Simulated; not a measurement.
# Hf_Si (+1) in a 126-atom cell of Si3N4 (P6_3/m), part 2 of 2

Aim: the structure, spin and electronic states of Hf_Si in Si3N4 (P6_3/m) with charge +1. The model is a cell of 126 host atoms with 1 Si taken out and 1 Hf put in.

Plane-wave PAW DFT, PBEsol; relaxation and single points of a defect supercell at fixed charge in a uniform background.

So far: The structure; Geometry, PBEsol.

## Step 3: Levels and charges at this geometry

Level of this step: plane-wave PAW DFT, PBEsol; single point of a charged defect supercell on the structure relaxed with PBEsol; PAW set soft_1.

Defect states can disperse in a cell of this size, so the energy is taken again at a 2×2×2 shifted mesh, on the relaxed structure. This run also reports how far each state near the gap is spread, and the spin density at the nuclei.

The sampling is now a 2×2×2 shifted mesh.

Contents of qp1_M1.point/input.yaml:

```yaml
crystal:
  checkpoint: "../qp1_M1.relax.run"
  host: checkpoint
total_charge: 1
basis:
  ecutwfc: 420
  xc_grid: 2
hamiltonian:
  xc: pbesol
  pseudopotentials: { kind: paw, paw: { folder: soft_1 }, xc_functional: pbe }
kpoints:
  mp_grid: { grid: [2, 2, 2], shift: [0.5, 0.5, 0.5] }
magnetization:
  spin_polarized: true
  initial_magnetization: 1
  spin_locking: { lock_magnetization: hard }
scf:
  occupations: { method: fermi_dirac, width: 0.01 }
  max_iter: 60
output:
  forces: true
  eigenvalues: true
  charged_corrections:
    epsilon: [4.29, 4.29, 4.37]
    static_epsilon: [8.29, 8.29, 8.25]
    defect_position: [0.352834, 0.473222, 0.583333]
  eigenstates: { localisation: true }
  populations: true
  efg: {}
  band_densities: [{ bands: [v1, v1] }, { bands: [c1, c1] }]
  write_density: true
  write_potential: true
  volumetric_format: npy
checkpoint:
  read: "../qp1_M1.relax.run"
  write: "../qp1_M1.point.run"
  compress: false
  write_wavefunctions: false
  write_every: 100000
```

Command:

```console
dft run input.yaml --threads 4 --pin off --max-ram 15073MiB --backend cpu --events-out ev --progress --plain --runs-dir out
```

Numbers of over 12 decimals in the logs are rounded to 6 here.

Log:

```text
[...]
crystal.checkpoint: the structure is that of <dir>, a `relax` run, at its step 8: its result, under pbesol at a charge of 1 e; 126 atoms read, 0 with a starting moment; crystal.structure_sha256 for this input is
Hf: output.efg is read without spin–orbit coupling, which moves field gradients at and beside such atoms by some per cent and up to a factor of two; PAW files take it under magnetization.noncollinear and magnetization.spin_orbit
[...]
Crystal: 126 atoms, lattice volume = 1318.628 Å³
Basis set: ecut = 420 eV, 25805 PW (Γ), exchange–correlation on 180×180×120 points (8 copies of the dense FFT grid, shifted against one another)
Bands: 425, of which v1, the nominal top of the filled ones, is band 299 counted from 1 (298 counted from 0)
Symmetry: 1 space group operations
[...]
k-points: 4 of 8 (time reversal used)
[...]
Starting moments: Σ|m| = 1 μB on 126 of 126 sites; this step starts from the density that it was given
[...]
SCF iter   9: F=-75949.101463 eV  HF=-75949.101463 eV  |F-HF|=3.64e-10  |Δ(HF+E_count)|=   3.02e-8  Δρ=4.07e-7 (↑3.54e-7 ↓4.07e-7)  dr2=1.08e-8  dr2_m=9.94e-11  M=1.000 μB ∫|m|=1.093 μB  ethr=4.67e-12  ⟨swp⟩=7.4  Hψ=17198  notcnv=0
SCF 1 converged in 9 iterations: F = -75949.101463 eV  dr2 = 1.08e-8
[...]
SCF converged after 9 iterations
Stability checked in part: among states of this total moment the steps that led to this state did not find it unstable. No probe was made; neither looks for a lower state of another moment (fixed_total_moment; see scf.lower_state_search)
Magnetization: 1.0000 μB (299.0000 up, 298.0000 down)
Absolute magnetization: 1.0938 μB (∫|ρ↑−ρ↓|, with the PAW one-centre terms)
[...]
Per-site moments (μB) at R_I (Å): [(-0.000187488, 0.712705), (-0.000149337, 0.696205), (-0.000198229, 0.711514), [... 123 left out ...]
Free energy (F): -75949.101463 eV
[...]
Internal energy: -75949.099434 eV  (E = F + TS)
E sigma→0 (E₀):  -75949.100449 eV
Entropy (-TS):   -0.002029 eV (-0.016 meV/atom)
Fermi energy:    8.142549 (↑ 10.161406, ↓ 8.130635) eV
[...]
--- Forces (eV/Å), atoms counted from 1 ---
  atom   1  Si     0.06828715    -0.08615721     0.01869050
  atom   2  Si     0.07221943    -0.06661693     0.01536026
  [... 41 atoms left out ...]
  atom  44  Hf     0.04003794    -0.05335724    -0.01234722
  [... 4 atoms left out ...]
  atom  49  Si    -0.00681172    -0.05979033     0.00978569
  [... 6 atoms left out ...]
  atom  56  Si    -0.07866163    -0.02705872     0.02728505
  [... 5 atoms left out ...]
  atom  62  N     -0.00667801     0.01102340    -0.00160579
  [... 4 atoms left out ...]
  atom  67  N     -0.00207759     0.01028704    -0.00663599
  [... 3 atoms left out ...]
  atom  71  N      0.00255794     0.00677153    -0.00569888
  [... 11 atoms left out ...]
  atom  83  N      0.00999368    -0.00705882    -0.00480676
  [... 2 atoms left out ...]
  atom  86  Si     0.03472886    -0.04182236    -0.02430747
  [... 26 atoms left out ...]
  atom 113  N     -0.02164349     0.00732133     0.03620489
  [... 13 atoms left out ...]
  max |Σ_I F_I| component: 4.47e-5 eV/Å
--- PAW observables at the nuclei: V_zz in 10²¹ V/m², potentials from the cell's mean, atoms counted from 1 ---
  [... 2 lines on atoms farther from the defect left out ...]
  atom   2  Si V_zz =    +1.374819   η = 0.7227   by run symmetry: allowed
            electrostatic potential = -1360.230728 V   contact ρ = 12820.422887 e/Å³   contact ρ_s (e/Å³): all electrons -0.015483, valence -0.015488
  [... 82 lines on atoms farther from the defect left out ...]
  atom  44  Hf V_zz =   +13.399428   η = 0.3104   by run symmetry: allowed
[...]
atom  49  Si V_zz =    +1.307284   η = 0.2946   by run symmetry: allowed
[...]
atom  56  Si V_zz =    +2.124719   η = 0.0156   by run symmetry: allowed
[...]
atom  62  N  V_zz =    +3.237850   η = 0.0076   by run symmetry: allowed
[...]
atom  67  N  V_zz =    +3.079980   η = 0.2796   by run symmetry: allowed
[...]
atom  71  N  V_zz =    +3.274331   η = 0.2683   by run symmetry: allowed
[...]
atom  83  N  V_zz =    -3.763977   η = 0.0020   by run symmetry: allowed
[...]
atom  86  Si V_zz =    +1.368734   η = 0.7604   by run symmetry: allowed
[...]
atom 113  N  V_zz =    +3.291117   η = 0.2716   by run symmetry: allowed
[...]
F Makov-Payne    = n/a  (the rows are of the electrons' constant alone; dft place-levels tells what screens the charge)
[...]
--- Band table (eV; the first three rows and the last of 8) ---
[...]
[... further k-points left out ...]
--- Löwdin populations: 126 sites ---
  site symbol       q [e]    m [muB]
     0     Si      2.6372    -0.0016
     1     Si      2.6537    -0.0015
  [... 41 atoms left out ...]
    43     Hf     24.8528    -0.0030
  [... 4 atoms left out ...]
    48     Si      2.6434    -0.0015
  [... 6 atoms left out ...]
    55     Si      2.6493    -0.0016
  [... 5 atoms left out ...]
    61      N      5.8515     0.0265
  [... 4 atoms left out ...]
    66      N      5.8345     0.0126
  [... 3 atoms left out ...]
    70      N      5.8367     0.0168
  [... 11 atoms left out ...]
    82      N      5.8795     0.0092
  [... 2 atoms left out ...]
    85     Si      2.6537    -0.0015
  [... 26 atoms left out ...]
   112      N      5.8358     0.0170
  [... 13 atoms left out ...]
  spilling = 0.013430 (of n_electrons = 597.000000)
--- Band densities, each state counted as filled ---
  window                                       electrons  max residual (eV)  cut levels
  bands: [v1, v1]                    1.000000 + 1.000000             1.2e-6           0
  bands: [c1, c1]                    1.000000 + 1.000000             1.4e-4           0
```

Elapsed: 9.9 min, on 4 threads of Arm Neoverse V1, shared host; peak memory 10 GiB; 37 min of CPU time.

In the SCF lines HF is the Harris–Foulkes energy and dr2 the Hartree energy of the density residual, in eV; the loop may stop once dr2 is under the threshold and the program's other checks hold. Hψ counts applications of the Hamiltonian.

Under PBEsol at a 2×2×2 shifted mesh the largest force component on this structure is 0.10 eV/Å, so it isn't at rest in these settings.

From eigenstates.tsv, first k-point; energies on the run's zero. The participation number counts the atoms that a state is spread over, of 126; bands count from 0.

| spin | band | energy (eV) | occupation | participation | largest share on | share |
| --- | --- | --- | --- | --- | --- | --- |
| down | 293 | 7.817 | 1.00 | 69.3 | N64 | 0.02 |
| down | 294 | 7.846 | 1.00 | 45.3 | N62 | 0.08 |
| down | 295 | 7.968 | 1.00 | 31.1 | N20 | 0.09 |
| down | 296 | 7.980 | 1.00 | 30.9 | N64 | 0.06 |
| down | 297 | 8.045 | 1.00 | 68.7 | N62 | 0.05 |
| down | 298 | 8.102 | 0.95 | 56.7 | N19 | 0.04 |
| down | 299 | 12.175 | 0.00 | 6.7 | Hf44 | 0.36 |
| down | 300 | 12.433 | 0.00 | 10.9 | Hf44 | 0.27 |
| down | 301 | 12.712 | 0.00 | 21.1 | Hf44 | 0.18 |
| down | 302 | 12.918 | 0.00 | 95.8 | Hf44 | 0.03 |
| down | 303 | 13.014 | 0.00 | 78.3 | Hf44 | 0.07 |
| up | 293 | 7.782 | 1.00 | 70.4 | N62 | 0.02 |
| up | 294 | 7.810 | 1.00 | 48.9 | N62 | 0.08 |
| up | 295 | 7.928 | 1.00 | 31.8 | N20 | 0.08 |
| up | 296 | 7.937 | 1.00 | 32.1 | N103 | 0.06 |
| up | 297 | 8.009 | 1.00 | 70.7 | N62 | 0.04 |
| up | 298 | 8.062 | 1.00 | 58.4 | N19 | 0.04 |
| up | 299 | 12.174 | 0.00 | 6.7 | Hf44 | 0.36 |
| up | 300 | 12.430 | 0.00 | 10.9 | Hf44 | 0.27 |
| up | 301 | 12.707 | 0.00 | 21.0 | Hf44 | 0.18 |
| up | 302 | 12.915 | 0.00 | 95.8 | Hf44 | 0.03 |
| up | 303 | 13.011 | 0.00 | 78.1 | Hf44 | 0.07 |

Löwdin populations of the atoms near the centre, and their excess over far atoms of the same element, which can also hold differences between inequivalent host sites (the log counts sites from 0):

| atom | distance from the centre (Å) | electrons | excess |
| --- | --- | --- | --- |
| Hf44 | 0.12 | 24.853 | - |
| N67 | 1.88 | 5.834 | -0.062 |
| N71 | 2.00 | 5.837 | -0.060 |
| N113 | 2.01 | 5.836 | -0.061 |
| N62 | 2.01 | 5.852 | -0.045 |
| Si2 | 2.96 | 2.654 | 0.017 |
| Si86 | 2.96 | 2.654 | 0.016 |
| N83 | 2.96 | 5.879 | -0.017 |

The atoms' spheres hold 0.72 of the 1 μB, none over 0.02 μB.

Isotropic hyperfine couplings from the contact spin densities (Fermi contact term with core polarisation, no dipolar part), the largest:

| atom | isotope | distance from the centre (Å) | contact spin density (e/Å³) | A (MHz) |
| --- | --- | --- | --- | --- |
| Si18 | 29Si | 6.22 | -0.0192 | 2.5 |
| Si7 | 29Si | 5.13 | -0.0182 | 2.4 |
| Si49 | 29Si | 3.11 | -0.0177 | 2.3 |
| Si91 | 29Si | 3.12 | -0.0177 | 2.3 |
| Si5 | 29Si | 5.14 | -0.0176 | 2.3 |
| Si6 | 29Si | 7.13 | -0.0175 | 2.3 |
| Si17 | 29Si | 5.64 | -0.0174 | 2.3 |
| Si13 | 29Si | 5.51 | -0.0173 | 2.3 |
| Si97 | 29Si | 5.51 | -0.0172 | 2.3 |
| Si87 | 29Si | 8.15 | -0.0172 | 2.3 |

Spin density in the ab plane at fractional z = 0.583, through the centre, with atoms of Si and Hf and N within 0.45 Å of it.

Values in units of 1e-2 e/Å³, 13 rows by 16 columns, each cell a mean:
```
0.0 0.0 0.0 0.0 0.0 0.0 0.0 0.0 0.0 0.0 0.2 0.0 0.0 0.0 0.0 0.0
0.0 0.0 0.0 0.0 0.1 0.0 0.0 0.0 0.0 0.0 0.0 0.0 0.0 0.0 0.2 0.1
0.0 0.0 0.0 0.7 0.7 0.0 0.0 0.0 0.2 0.5 0.1 0.0 0.0 0.2 0.8 0.1
0.1 0.0 0.0 0.3 0.3 0.0 0.0 0.2 0.7 0.2 0.0 0.0 0.0 0.3 0.2 0.0
0.3 0.0 0.0 0.0 0.0 0.0 0.0 0.0 0.0 0.0 0.0 0.0 0.0 0.0 0.0 0.2
0.0 0.0 0.0 0.0 0.1 0.0 0.0 0.0 0.0 0.0 0.0 0.0 0.0 0.0 0.0 0.0
0.0 0.0 0.0 0.7 0.2 0.0 0.0 0.0 0.3 0.4 0.0 0.0 0.0 0.0 0.2 0.1
0.0 0.0 0.4 0.6 0.0 0.0 0.0 0.0 0.2 0.5 0.0 0.0 0.1 0.9 0.8 0.1
0.0 0.0 0.0 0.0 0.0 0.5 0.0 0.0 0.0 0.0 0.0 0.0 0.0 0.1 0.0 0.0
0.0 0.0 0.0 0.0 0.1 0.2 0.0 0.0 0.0 0.0 0.0 0.0 0.0 0.0 0.0 0.0
0.0 0.0 0.0 0.0 0.0 0.0 0.0 0.0 0.2 0.5 0.0 0.0 0.0 0.0 0.4 0.1
0.0 0.0 0.2 0.4 0.2 0.0 0.0 0.0 0.8 0.2 0.0 0.0 0.0 0.1 1.1 0.4
0.0 0.0 0.4 0.1 0.0 0.0 0.0 0.1 0.2 0.0 0.2 0.1 0.0 0.0 0.1 0.0
```
Columns run along a (13.2 Å), rows up along b (13.2 Å). Atoms in or near the plane, at fractional coordinates: Si at (0.02, 0.81), Hf at (0.36, 0.47), Si at (0.68, 0.14), Si at (0.19, 0.20), Si at (0.53, 0.88), Si at (0.86, 0.55), Si at (0.12, 0.65), Si at (0.45, 0.31), Si at (0.79, 0.98), N at (0.00, 0.67), N at (0.33, 0.31), N at (0.67, 0.00), N at (0.20, 0.46), N at (0.54, 0.12) and more.

Electrostatic potential energy in the ab plane at fractional z = 0.583, through the centre, with atoms of Si and Hf and N within 0.45 Å of it. With pseudopotentials it is smooth inside the atoms' cores, unlike the true potential.

Ten even steps from '0' (-37 eV) to '9' (14 eV), each cell a mean:
```
9999999999999999999887621362462589999
9999999999999999986423677863236899999
8767899999998999852542689987789999999
3224899997678999732336899999999975686
5525899730179999865544799999988400252
2368998301599999996101699999987213652
4578766668999999995226999999999889876
0154332689999999998889999999999999861
2543633799999999999999999999999987730
8732358999999988889999999999997432567
9877889999998655688999998899863452589
9999999767874332479986578999842335899
9999984003733543689720169999865543699
9999961137632346898401699999997200599
9999987898766678876668999999996225899
9999999999852256322489999999999888999
9999999888500252552589999999999999999
9999986445535752236899999999999999999
8999843424899877789999999866789999999
9998514437999999999876785322689998668
9998644457999999987300543633799951038
9999884004999999985114632347899720279
9999961037999999998788875458865567999
9999986789999999999999850026332279999
```
Columns run along a (13.2 Å; values clipped at the 3rd and 97th percentile), rows up along b (13.2 Å). Atoms in or near the plane, at fractional coordinates: Si at (0.02, 0.81), Hf at (0.36, 0.47), Si at (0.68, 0.14), Si at (0.19, 0.20), Si at (0.53, 0.88), Si at (0.86, 0.55), Si at (0.12, 0.65), Si at (0.45, 0.31), Si at (0.79, 0.98), N at (0.00, 0.67), N at (0.33, 0.31), N at (0.67, 0.00), N at (0.20, 0.46), N at (0.54, 0.12) and more.

Valence density in the ab plane at fractional z = 0.583, through the centre, with atoms of Si and Hf and N within 0.45 Å of it. It is the smooth field of the valence electrons, not physical close to the nuclei.

Ten steps, logarithmic in the rise over the least value, from '0' (0 e/Å³) to '9' (41 e/Å³), each cell a mean:
```
0000000000000000000001244421000000000
0000000000000000000011222110010000000
0000000000000000010001110000000000100
1011000012221000010111100000000123321
0000000244421000011233210000001344421
1110002344310000012444210000012443211
3321112332100000013442100000001221112
4431111110000000011210000000000000124
4321000000000000000000000000000001234
1110110000000000000000000000000001222
0000000000000122100000010000011001110
0000001232214776200012321000010111110
0000013443248995101244421000001233310
0000124442247741002344310000012444310
0000112210122221112221000000012443100
0000000000134432111110000000011211000
0000000001344431000000000000000000000
0000000012333211010000000000000000000
0000010011111000000000000000000000000
1000100111100000000122211001000012222
0000012232100000012344321000000134432
0000023443100000013443211111001244421
0000124432000000012221112332111232100
0000122210000000000000134442101110000
```
Columns run along a (13.2 Å), rows up along b (13.2 Å). Atoms in or near the plane, at fractional coordinates: Si at (0.02, 0.81), Hf at (0.36, 0.47), Si at (0.68, 0.14), Si at (0.19, 0.20), Si at (0.53, 0.88), Si at (0.86, 0.55), Si at (0.12, 0.65), Si at (0.45, 0.31), Si at (0.79, 0.98), N at (0.00, 0.67), N at (0.33, 0.31), N at (0.67, 0.00), N at (0.20, 0.46), N at (0.54, 0.12) and more.

From the caveats of place-levels on the PBEsol run of this state at a 2×2×2 shifted mesh, each cut to its opening words:

- charge +1 (1 μB): it parts from the run at its places by a charge that spreads by about 5.4 Å along one vector (2 Å or more is wide), by its potential at epsilon [4.29, 4.29, [...]
- charge +1 (1 μB): a band-filling correction moves a carrier to the host's band edge, which changes its energy by -0.296 eV
- charge +1 (1 μB): its moments are held at its close (magnetization.spin_locking), by a field of 0.012 eV a Bohr magneton, and its energy and levels are of the state that this [...]

## Step 4: Results

* charge: +1
* total moment: 1.00 μB, locked in the input
* energy gained in the first finished relaxation of this state as set up: 9.97 eV, from the randomly displaced start
* largest displacement from the ideal sites: 0.28 Å
* neighbours of Hf44: N 1.97, N 1.97, N 1.98, N 2.00, N 2.85, Si 2.96, Si 2.96, Si 3.01 Å
* move of Hf44 off its site: 0.12 Å
* states at the filling edge: highest filled above lowest empty

In words: At charge +1 the cell relaxes by 9.97 eV from its start (a figure that depends in part on that start) in its first finished relaxation; after the last one (PBEsol) atoms stand up to 0.28 Å from the ideal sites. place-levels (PBEsol) holds charge +1 at 1 μB, and puts (+1/0) at 0.00 eV (with band filling) above the valence top, with a gap of 4.19 eV. The energy fell by 9.966 eV from the randomly displaced start; against the sites as typed, N62 ends farthest off, by 0.28 Å, once the mean shift is taken out. Against a neutral run at the same places, place-levels reads the difference in charge as wide (5.43 Å where it is widest against the cell, wide from 1.98 Å); the carrier so read can be that of either run. Under PBEsol at a 2×2×2 shifted mesh, the highest filled level lies above the lowest empty one, over k-points or spin channels, under a smearing of 0.01 eV. Under PBEsol at a 2×2×2 shifted mesh, the place-levels run that reads this state adds a band-filling term of -0.30 eV, which it does where it finds carriers beyond a band edge of the host. Under PBEsol the spin or a carrier reads as spread out; as far as it is, those hyperfine couplings shrink as the cell grows and aren't those of a centre alone. Keep in mind: the images are only 8.7 Å apart; PBEsol makes the gap too small and tends to spread out bound carriers; spin–orbit coupling, which can matter with heavy atoms, is left out; force components of up to 0.10 eV/Å remain in a run at the final settings.

[Logs are printed without paths, hosts, clocks, repeated set-up lines and the standing remarks that a program may print on its own settings, such as how far it seeks lower states.]

[Hosts, paths, dates, database ids (printed as entryN), source tags and the programs' standing remarks are cut or masked in the printed files.]

[A defect's name tells the site on which it was built; relaxed atoms can leave that site.]

[For some hosts the program warned that the k-mesh of the response run may be too coarse for force constants and the static dielectric constant; such warnings are not shown here.]
